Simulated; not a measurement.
**TePb (Fm-3m): band gap by G0W0 on PBE**

Aim: the quasiparticle gap of TePb (Fm-3m), starting from PBE.

Calculated with an electronic-structure code; PBE, then G0W0 on it, plane waves, PAW.

**What was measured.**

- Gap 0.19 eV: direct gap at L; earlier experiment (Expt. column of Table 1); 4 K; bulk crystal (literature value) (quoted in “Electronic band structure of epitaxial PbTe (111) thin films observed by angle-resolved photoemission spectroscopy”, 2017, arxiv:1704.07516).

- Gap 0.32 eV: direct gap at L; earlier experiment (Expt. column of Table 1); 300 K; bulk crystal (literature value) (quoted in “Electronic band structure of epitaxial PbTe (111) thin films observed by angle-resolved photoemission spectroscopy”, 2017, arxiv:1704.07516).

- Gap 0.37 eV: thermally activated gap from Seebeck maximum; Seebeck coefficient maximum; bulk crystal (Bridgman-grown p-type crystal, maximum near 450-500 K) (“Site-Specific Contributions to the Band Inversion in a Topological Crystalline Insulator”, 2015, arxiv:1506.06328).

## 1. The starting structure

The structure is cubic, space group Fm-3m (No. 225). Conventional cell: a = 6.462 Å, b = 6.462 Å, c = 6.462 Å, α = 90.00°, β = 90.00°, γ = 90.00°. Nearest to Te lie 6 Pb at 3.23 Å. Nearest to Pb lie 6 Te at 3.23 Å. Farther neighbours and most contacts between anions are not listed.

Structure file:

```cif
data_structure
_symmetry_space_group_name_H-M 'P 1'
_symmetry_Int_Tables_number 1
_cell_length_a 4.5693
_cell_length_b 4.5693
_cell_length_c 4.5693
_cell_angle_alpha 60.000
_cell_angle_beta 60.000
_cell_angle_gamma 60.000
_cell_volume 67.46
loop_
_atom_site_label
_atom_site_type_symbol
_atom_site_fract_x
_atom_site_fract_y
_atom_site_fract_z
_atom_site_occupancy
Te1 Te 0.50000 0.50000 0.50000 1
Pb2 Pb 0.00000 0.00000 0.00000 1
```

The cell and positions come from the Crystallography Open Database and are kept as given unless a step says otherwise. Spin-orbit coupling is left out unless a step names it. The default PAW set here is soft_2. Its files were made with PBE.

## 2. The PBE band structure

Levels along a band path and on the mesh show where this functional puts the band edges.

This step: DFT, PBE, plane waves, PAW.

input.yaml reads:

```yaml
crystal:
  lattice:
    - [0.0, 3.231, 3.231]
    - [3.231, 0.0, 3.231]
    - [3.231, 3.231, 0.0]
  atoms:
    - { symbol: Te, position: [0.5, 0.5, 0.5] }
    - { symbol: Pb, position: [0.0, 0.0, 0.0] }
kpoints:
  mp_grid: { grid: [6, 6, 6] }
  band_path:
    path:
      - [[0.0, 0.0, 0.0], [0.5, 0.0, 0.5], [0.625, 0.25, 0.625]]
      - [[0.375, 0.375, 0.75], [0.0, 0.0, 0.0], [0.5, 0.5, 0.5], [0.5, 0.25, 0.75], [0.5, 0.0, 0.5]]
    npoints: 10
hamiltonian:
  xc: pbe
scf:
  occupations: { method: fermi_dirac, width: 0.02 }
  n_extra_bands: 4
output:
  eigenvalues: true
  write_density: true
  write_potential: true
  elf: true
  volumetric_format: npy
```

Command:

```console
dft run input.yaml --threads 3 --pin off --max-ram 92160MiB --backend cuda --events-out ev --progress --plain --runs-dir out --devices 1 --max-vram 13GiB  # rebuilt from the run's record
```

Numbers of over 12 decimals in the logs are rounded to 6 here.

Output:

```text
scf.n_extra_bands = 4 over 15 filled bands (N_el = 30.0): the run solves 19 bands
GPUs: using 1 of 1 available (devices: 1).
Engine: dft, x86_64-unknown-linux-gnu
Pseudopotentials: kind: paw
Pseudopotential: Te, paw, valence charge 16, recommended cutoff 420 eV (normal), Te.paw
Pseudopotential: Pb, paw, valence charge 14, recommended cutoff 420 eV (normal), Pb.paw
Functional definition: PBE
  parameter kappa = 0.804
  parameter beta = 0.066725
  exchange = pbe_x(kappa = kappa, mu = beta*pi^2/3)
  correlation = pbe_c(beta = beta)
device memory: the entry about to start is reckoned to put 0.9 GiB on a device that reports 26.7 GiB free (of which the cap on the GPU budget leaves the run 13.0 GiB)
GPU FFT provider: cuFFT
GPU libraries: cuBLAS 13.8.2, cuFFT 12.4.0, cuSOLVER 12.3.4
Crystal: 2 atoms, lattice volume = 67.459 Å³
Basis set: ecut = 420 eV, 1363 PW (Γ)
Bands: 19, of which v1, the nominal top of the filled ones, is band 15 counted from 1 (14 counted from 0)
Symmetry: 48 space group operations
Space group: Fm-3m (ITA 225), of the structure as read, at distance tolerance 4.1e-5 Å
k-points: 16 of 216
Non-local potential: Te, projectors of the file, l = 0: 2, l = 1: 2, l = 2: 2, l = 3: 2
Non-local potential: Pb, projectors of the file, l = 0: 2, l = 1: 2, l = 2: 2, l = 3: 2
PAW form: soft (Blöchl's): semilocal exchange-correlation on the pseudo side does not see the compensation charge
PAW one-centre angular grid: Te, 590 points (default); XC on 64 Gauss nodes
PAW one-centre angular grid: Pb, 590 points (default); XC on 64 Gauss nodes
Initial density: superposition of atomic densities (neutral atoms: chi_scale 0, normalization atom), corrected by the library's trained network
Initial wavefunctions: pseudopotential atomic-orbital guess
GPU buffer pool allocated for 32768 grid points (all kernels)
GPU transforms: local potential and band sums: pruned to the plane-wave sphere, on 30×32×32
Functional: x = pbe(κ = 0.804, μ = 0.219515), c = pbe(β = 0.066725)
SCF iter   1: F=—  HF=-18887.166401 eV  |F-HF|=—  |Δ(HF+E_count)|=         —  Δρ=4.71e-4  dr2=1.16e-4  ethr=1.77e-3  ⟨swp⟩=7.0  Hψ=1634  notcnv=0
preconditioner: auto → none  [insulator: Δε(μ)=0.728 eV  Ē_g=14.736 eV  σ=0.020 eV  W_gap=1.00  n_scr=14 (ndim 8)  ℏωp=20.2 eV  f_vac=0.014  D(μ)=0.00/eV (n_scr^D=0)  ε∞_Penn≈2.9]
SCF iter   2: F=—  HF=-18887.165007 eV  |F-HF|=—  |Δ(HF+E_count)|=   1.39e-3  Δρ=3.52e-4  dr2=5.58e-5  ethr=3.86e-7  ⟨swp⟩=3.1  Hψ=866  notcnv=0
SCF iter   3: F=—  HF=-18887.165150 eV  |F-HF|=—  |Δ(HF+E_count)|=   1.43e-4  Δρ=1.53e-4  dr2=7.90e-6  ethr=1.86e-7  ⟨swp⟩=2.3  Hψ=476  notcnv=0
SCF iter   4: F=—  HF=-18887.165170 eV  |F-HF|=—  |Δ(HF+E_count)|=   2.00e-5  Δρ=3.45e-5  dr2=7.29e-7  ethr=2.63e-8  ⟨swp⟩=2.9  Hψ=539  notcnv=0
SCF iter   5: F=—  HF=-18887.165171 eV  |F-HF|=—  |Δ(HF+E_count)|=   2.39e-7  Δρ=1.32e-5  dr2=1.01e-7  ethr=2.43e-9  ⟨swp⟩=2.0  Hψ=464  notcnv=0
SCF iter   6: F=-18887.165171 eV  HF=-18887.165171 eV  |F-HF|=6.70e-9  |Δ(HF+E_count)|=   5.07e-8  Δρ=3.71e-6  dr2=7.33e-9  ethr=3.33e-10  ⟨swp⟩=2.9  Hψ=1054  notcnv=0
SCF 1 converged in 6 iterations: F = -18887.165171 eV  dr2 = 7.33e-9
  greatest PAW one-centre occupation: 0.998 electrons in one spin orbital (limit 2), on the Te atom at site 0 (counted from 0), in its partial waves of l = 2
device memory: the entry about to start is reckoned to put 1.3 GiB on a device that reports 29.6 GiB free (of which the cap on the GPU budget leaves the run 13.0 GiB)
NSCF: frozen V_eff on 62 k-points, pencils in batches of 32, up to order 84
SCF converged after 6 iterations
Free energy (F): -18887.165171 eV
Harris-Foulkes:  -18887.165171 eV  (|F-HF|=6.70e-9)
Internal energy: -18887.165171 eV  (E = F + TS)
E sigma→0 (E₀):  -18887.165171 eV
Fermi energy:    9.070725 eV
--- Per-component energies (eV) ---
  E_band       = -316.491099
  E_kinetic    = 468.380374
  E_local      = -2385.416544  (includes V_loc(G=0)·N_el)
  E_nonlocal   = 39.815776
  E_hartree    = 1255.092790
  E_xc         = -345.575702
  E_vxc        = -237.128519  (∫ρ·V_xc dr)
  E_paw        = -15066.542553  (= ΣΔE_a)
  E_vpaw       = -712.324116  (= ΣTr[D̂ρ^β])
  E_aug_tail   = -0.000145  (compensation charges beyond the density's cutoff)
  E_ewald      = -2852.919164
  E_smearing   = -0.000000  (= −TS)
  E_closure    = -0.000000  (closes the sum)
  Σ components = -18887.165171   (vs F -18887.165171, Δ=0.00e0)
--- Band table (eV; the first three rows and the last of 16) ---
  k-point 0: bands = [... 11 lower, 3.1124, 7.3512, 7.3512, 7.3512, 12.7789, 12.7789, 12.7789, 14.5196]
  k-point 1: bands = [... 11 lower, 2.3821, 7.4228, 7.4228, 7.7439, 11.6014, 11.8434, 11.8434, 14.3704]
  k-point 2: bands = [... 11 lower, 0.9848, 7.6362, 7.6362, 8.3239, 10.1636, 10.5540, 10.5540, 15.3162]
  k-point 15: bands = [... 11 lower, 0.8886, 4.5360, 5.3554, 7.4440, 11.5006, 13.0305, 14.6908, 14.7422]
```

Wall time 3.5 s (1 × NVIDIA H100 80GB HBM3 (shared by 6 runs) with 3 threads of AMD EPYC 7R13 (Zen 3), shared host); peak memory 0.94 GiB.

This step gave:

```
filled bands         : 15
gap                  : 0.7302 eV
valence top at       : L
conduction bottom at : L
least direct gap     : 0.7302 eV
```

Over mesh and path the gap is 0.730 eV, direct, at k = (0.500, 0.500, 0.500).

Electronic bands along the path, in eV, zero at the top of the highest nominally filled band:

```tsv
point	band 12	band 13	band 14	band 15	band 16	band 17	band 18	band 19
Γ	-5.59	-1.35	-1.35	-1.35	4.07	4.07	4.07	5.81
halfway	-6.84	-2.16	-2.16	-1.41	2.59	4.06	4.50	4.50
X	-7.29	-4.50	-2.81	-2.81	3.29	5.47	5.47	6.70
halfway	-7.51	-4.41	-2.68	-2.60	3.60	4.91	5.05	6.48
U	-7.96	-4.12	-2.31	-2.08	3.57	3.78	5.13	5.94
jump to K	-7.96	-4.12	-2.31	-2.08	3.57	3.78	5.13	5.94
halfway	-7.31	-2.47	-0.77	-0.14	1.33	1.64	4.23	6.12
Γ	-5.59	-1.35	-1.35	-1.35	4.07	4.07	4.07	5.81
halfway	-7.01	-1.19	-1.19	-0.66	2.12	2.45	2.45	5.96
L	-8.58	-0.90	-0.90	0.00	0.73	1.27	1.27	8.38
halfway	-8.32	-2.78	-2.57	-0.47	1.33	3.56	4.02	6.84
W	-7.98	-3.79	-3.79	-0.36	1.67	5.22	5.22	6.85
halfway	-7.65	-4.31	-3.14	-1.86	3.67	3.91	5.78	6.28
X	-7.29	-4.50	-2.81	-2.81	3.29	5.47	5.47	6.70
```

The electronic bands as a text plot (rows in eV, shown from -8.0 to 4.4 only):

```
    4.1 |+++++++         +      +++++++++             ++     ++
    3.6 | +     ++++   ++++          +   +           ++       ++
    3.1 |           +++    +        +     ++         +       +  +
    2.6 |  +   +            +     ++       ++       +       +
    2.1 |   +++              ++  +          ++     ++
    1.6 |                      +++           ++++ ++  ++++++
    1.0 |                                      +++++++
    0.5 |                                        +
    0.0 |                       *              ****
   -0.5 |   ***                *****        ***    *********
   -1.0 | **                **** *****   ***********        *
   -1.5 |****  *           **     *********        **        *
   -2.1 |    ***         ***     *                  **        *
   -2.6 |       **********      *                    **        **
   -3.1 |        *           ***                       **    ***
   -3.6 |         **        *                           *****
   -4.1 |           *   ****                               ****
   -4.6 |            ***                                       **
   -5.2 |
   -5.7 |**                          *****
   -6.2 |  **                     ***     *
   -6.7 |    ***                 *         *
   -7.2 |       *******         *           **                 **
   -7.7 |              ****  ***              *          ******
         Γ           X  U|K            Γ         L        W     X
```

ELF in the ac plane of the conventional cell at fractional y = 0.000, with atoms of Te and Pb within 0.2 Å of it. It is the smooth field of the valence electrons, not physical close to the nuclei.

Ten even steps from '_' (0.01) to '@' (0.63), each cell a mean:
```
__::**====@@%%++..__::##@@**==++==..
==++**====%%@@##++==**%%@@++--++**==
++++==::::**@@@@%%%%@@@@%%--::--++++
====--....--**%%@@@@%%##==....::--==
****==::....::====++==--......--++**
@@@@@@**::..::====++==--::..==%%@@@@
##%%@@@@==--==****++**++----##@@%%##
::==%%@@**==++++::::==**====%%@@**::
__::##@@**==++==____::++++++@@%%==__
__::##@@**==++==..__::**====@@%%++..
==**%%@@++--++**====++**====%%@@##++
%%@@@@%%--::--++++++++==::::**@@@@%%
@@%%##==....::--======--....--**%%@@
++==--......--++******==::....::====
++==--::..==%%@@@@@@@@@@**::..::====
++**++----##@@%%####%%@@@@==--==****
::==**====%%@@**::::==%%@@**==++++::
__::++++++@@%%==____::##@@**==++==__
```
Columns run along a (6.5 Å), rows up along c (6.5 Å), edges of the conventional cell, whose origin can differ from the input's. Atoms in or near the plane, at fractional coordinates: Te at (0.50, 0.00), Te at (0.00, 0.50), Pb at (0.00, 0.00), Pb at (0.50, 0.50).

Valence density in the ac plane of the conventional cell at fractional y = 0.000, with atoms of Te and Pb within 0.2 Å of it. It is the smooth field of the valence electrons, not physical close to the nuclei.

Values in e/Å³, 10 rows by 16 columns, each cell a mean:
```
 5  3  1  0  0  0  2  7  8  3  1  0  0  0  2  5
 1  0  0  0  0  0  0  1  1  0  0  0  0  0  0  1
 0  0  0  0  0  0  0  0  0  0  0  0  0  0  0  0
 1  1  0  0  0  0  0  1  1  1  0  0  0  0  0  1
12  5  1  0  0  0  2  6  7  4  1  0  0  0  2  9
 8  3  1  0  0  0  2  5  5  3  1  0  0  0  2  7
 1  0  0  0  0  0  0  1  1  0  0  0  0  0  0  1
 0  0  0  0  0  0  0  0  0  0  0  0  0  0  0  0
 1  1  0  0  0  0  0  1  1  1  0  0  0  0  0  1
 7  4  1  0  0  0  2  9 12  5  1  0  0  0  2  6
```
Columns run along a (6.5 Å), rows up along c (6.5 Å), edges of the conventional cell, whose origin can differ from the input's. Atoms in or near the plane, at fractional coordinates: Te at (0.50, 0.00), Te at (0.00, 0.50), Pb at (0.00, 0.00), Pb at (0.50, 0.50).

## 3. The quasiparticle correction

G0W0 replaces the xc potential by a self-energy built once from the orbitals of the start. Levels are corrected in the window of bands that the input names, at points of the mesh.

This step: G0W0 on PBE, plane waves, PAW.

input.yaml, the sections that differ from step 2:

```yaml
kpoints:
  mp_grid: { grid: [4, 4, 4] }
scf:
  occupations: { method: fixed }
gw:
  n_empty_bands: 433
  ecut_chi: 200.0
  qp_bands: [v2, c2]
  qp_kpoints: band_edges
  screening: { model: contour_deformation }
# crystal, hamiltonian: as in step 2
# output: removed
```

Output:

```text
GPUs: using 1 of 1 available (devices: 1).
[...]
GPU FFT provider: cuFFT
GPU libraries: cuBLAS 13.8.2, cuFFT 12.4.0, cuSOLVER 12.3.4
Crystal: 2 atoms, lattice volume = 67.459 Å³
Basis set: ecut = 420 eV, 1363 PW (Γ)
Bands: 19, of which v1, the nominal top of the filled ones, is band 15 counted from 1 (14 counted from 0)
Symmetry: 48 space group operations
[...]
k-points: 8 of 64
[...]
GPU buffer pool allocated for 32768 grid points (all kernels)
[...]
SCF iter   1: F=—  HF=-18887.158629 eV  |F-HF|=—  |Δ(HF+E_count)|=         —  Δρ=5.73e-4  dr2=2.01e-4  ethr=1.77e-3  ⟨swp⟩=4.9  Hψ=637  notcnv=0  defer=13
[...]
SCF iter   6: F=-18887.156852 eV  HF=-18887.156852 eV  |F-HF|=1.14e-7  |Δ(HF+E_count)|=   1.30e-7  Δρ=1.11e-5  dr2=9.07e-8  ethr=3.33e-10  ⟨swp⟩=5.1  Hψ=730  notcnv=0
SCF 1 converged in 6 iterations: F = -18887.156852 eV  dr2 = 9.07e-8
[...]
NSCF: frozen V_eff on 8 k-points
the band table was solved once the SCF had ended and its energy, with any forces and stress, was formed, with the checks that follow a solve (912 applications of the Hamiltonian). They found nothing against the state; the energy, forces and stress were not computed again (output.eigenvalues in the input reference)
[...]
G₀W₀ screening: q 1/8
[... further progress lines ...]
[...]
SCF converged after 6 iterations
Free energy (F): -18887.156852 eV
[...]
Internal energy: -18887.156852 eV  (E = F + TS)
E sigma→0 (E₀):  -18887.156852 eV
Fermi energy:    8.702420 eV
[...]
--- Band table (eV; the first three rows and the last of 8) ---
  k-point 0: bands = [... 11 lower, 3.1081, 7.3493, 7.3493, 7.3493, 12.7761, 12.7761, 12.7761, 14.5178]
  k-point 1: bands = [... 11 lower, 1.6917, 7.5128, 7.5128, 8.0447, 10.8218, 11.1516, 11.1516, 14.6605]
  k-point 2: bands = [... 11 lower, 0.1200, 7.8071, 7.8071, 8.7024, 9.4321, 9.9715, 9.9715, 17.0765]
  k-point 7: bands = [... 11 lower, 0.7258, 4.9120, 4.9120, 8.3396, 10.3712, 13.9228, 13.9228, 15.5501]
--- G₀W₀: contour deformation, 8 samples at zero and on the imaginary axis and 1 off it, 64 q-points, 433 empty bands' worth ---
  eigenvalues of the whole cell's RPA ε∞ on this k-mesh (on a slab, of 1 + 4πα/V) = 39.0577, 39.0577, 39.0577; static W/v taken at q = 0 is 0.025603
  bands read: the sum over 448 bands ends inside a degenerate multiplet in 2 slots, whose members it reads at an even weight; the widest, k=0: bands 448 to 450 (counted from 1) at 1/3 each
  gw.qp_kpoints: band_edges: 3 of 8 stored k-points solved, in 1 pass; an edge of the gap read off the rows below is read off those points alone
    valence top: of the k-points left out ik 1 came nearest to being solved in a further pass, in band 15 (counted from 1, as in the quasiparticle table): it holds the edge there only if its correction is more favourable than any solved in that band by at least 0.643 eV; those differ by 0.023 eV
    conduction bottom: of the k-points left out ik 1 came nearest to being solved in a further pass, in band 16 (counted from 1, as in the quasiparticle table): it holds the edge there only if its correction is more favourable than any solved in that band by at least 1.390 eV; those differ by 0.057 eV
    ik  band        ε_KS         Σx   Σc(E_QP)       V_xc       Z   E_QP_lin       E_QP  E_QP is
     2    14      7.8071   -15.6667     1.3493   -13.7664  0.7367     7.2456     7.2561  root
     2    15      8.7024   -15.4124     0.3617   -14.5302  0.7572     8.1750     8.1819  root
     2    16      9.4321    -8.0441    -3.5027   -11.3153  0.7723     9.2015     9.2007  root
     2    17      9.9715    -8.4711    -3.4248   -11.6870  0.7651     9.7634     9.7626  root
     5    14      7.6159   -15.1905     1.3041   -13.3492  0.7349     7.0679     7.0787  root
     5    15      8.0764   -14.5116     0.5605   -13.4450  0.7508     7.5627     7.5702  root
     5    16     10.3778    -9.5562    -3.5614   -12.9047  0.7592    10.1660    10.1650  root
     5    17     10.4826    -9.2081    -3.4989   -12.5130  0.7569    10.2894    10.2886  root
     7    14      4.9120   -14.5507     2.7478   -11.3363  0.6728     4.4332     4.4454  root
     7    15      8.3396   -15.7510     0.8607   -14.3615  0.7472     7.8029     7.8108  root
     7    16     10.3712    -8.7103    -3.6852   -12.2213  0.7609    10.1976    10.1970  root
     7    17     13.9228    -7.2188    -4.7466   -11.7456  0.7321    13.7039    13.7029  root
```

Wall time 7 s (1 × NVIDIA H100 80GB HBM3 (shared by 6 runs) with 3 threads); peak memory 1.4 GiB; 11 s of CPU time.

Numbers from this step:

```yaml
bands_summed: 448
rpa_eps_infinity_on_this_mesh_eigenvalues: 39.06, 39.06, 39.06
plane_waves_in_the_screening_matrix: 411
q_points_in_the_mesh: 64
g0w0_gap_over_the_corrected_points: 1.019 eV
k_of_the_valence_top: 0, 0, -0.5
k_of_the_conduction_bottom: 0, 0, -0.5
starting_gap_on_the_mesh: 0.7297 eV
z_at_the_valence_top: 0.7572
z_at_the_conduction_bottom: 0.7723
least_direct_g0w0_gap_over_the_corrected_points: 1.019 eV
```

Over 3 of 8 irreducible mesh points the G0W0 gap is 1.019 eV, direct, at k = (0.000, 0.000, -0.500). The PBE gap of this run on the mesh is 0.730 eV. The two states that bound the G0W0 gap lie that far apart at the start, so the correction of the gap is 1.019 − 0.730 = +0.289 eV. The start of this run differs from the step before in mesh (6×6×6 and 4×4×4).

Labels follow the order of the start: v1 is the top filled band, c1 the lowest empty one; levels that stay degenerate share a row, the window can cut a multiplet, doubted levels are not marked in this list, bands outside the window were not corrected, and the list may be a part of the corrected levels. Levels before and after the correction, in eV, zero at the valence-band top of each column:

```tsv
	conduction bottom	valence top
Kohn-Sham	0.73	0.00
G0W0	1.02	0.00
```

```tsv
	level	occupation	energy (eV)
Kohn-Sham	(0 0 -0.5) v2	2	-0.895
Kohn-Sham	(0 0 -0.5) v1	2	0.000
Kohn-Sham	(0 0 -0.5) c1	0	0.730
Kohn-Sham	(0 0 -0.5) c2	0	1.269
G0W0	(0 0 -0.5) v2	2	-0.926
G0W0	(0 0 -0.5) v1	2	0.000
G0W0	(0 0 -0.5) c1	0	1.019
G0W0	(0 0 -0.5) c2	0	1.581
```

The parts of the quasiparticle energy for the two states that bound the G0W0 gap, in eV on the run's own scale (QP = start + Σx + Σc − Vxc, with Σc at the quasiparticle energy):

```tsv
edge	k	band	start	Σx	Σc	Vxc	Z	QP
valence top	(0.000, 0.000, -0.500)	15	8.702	−15.412	0.362	−14.530	0.757	8.182
conduction bottom	(0.000, 0.000, -0.500)	16	9.432	−8.044	−3.503	−11.315	0.772	9.201
```

(Part 1 of 2 ends here.)

[Paths, hosts, dates, memory and timing lines, banners, echoed tables and standing remarks are left out of the program output.]

[Logs are printed without paths, hosts, clocks, repeated set-up lines and the standing remarks that a program may print on its own settings, such as how far it seeks lower states.]

[Runs of the session that timed out or met a known fault of the program may be left out.]

[Cells called generated may have been cut or substituted from an entry of the Crystallography Open Database or the Materials Project.]

[Hosts, paths, dates, database ids (printed as entryN), source tags and the programs' standing remarks are cut or masked in the printed files.]

[Where an RPA ε∞ is given, it is that of the G0W0 mesh and is not shown converged in it. Names of k-points follow the symmetry that the program found, which can be lower than the space group named. Band edges on a path are those of the sampled points; other points can move an edge, and change direct to indirect where valleys lie close.]

[Hybrid gaps are those of their k-mesh and are not shown converged in it.]
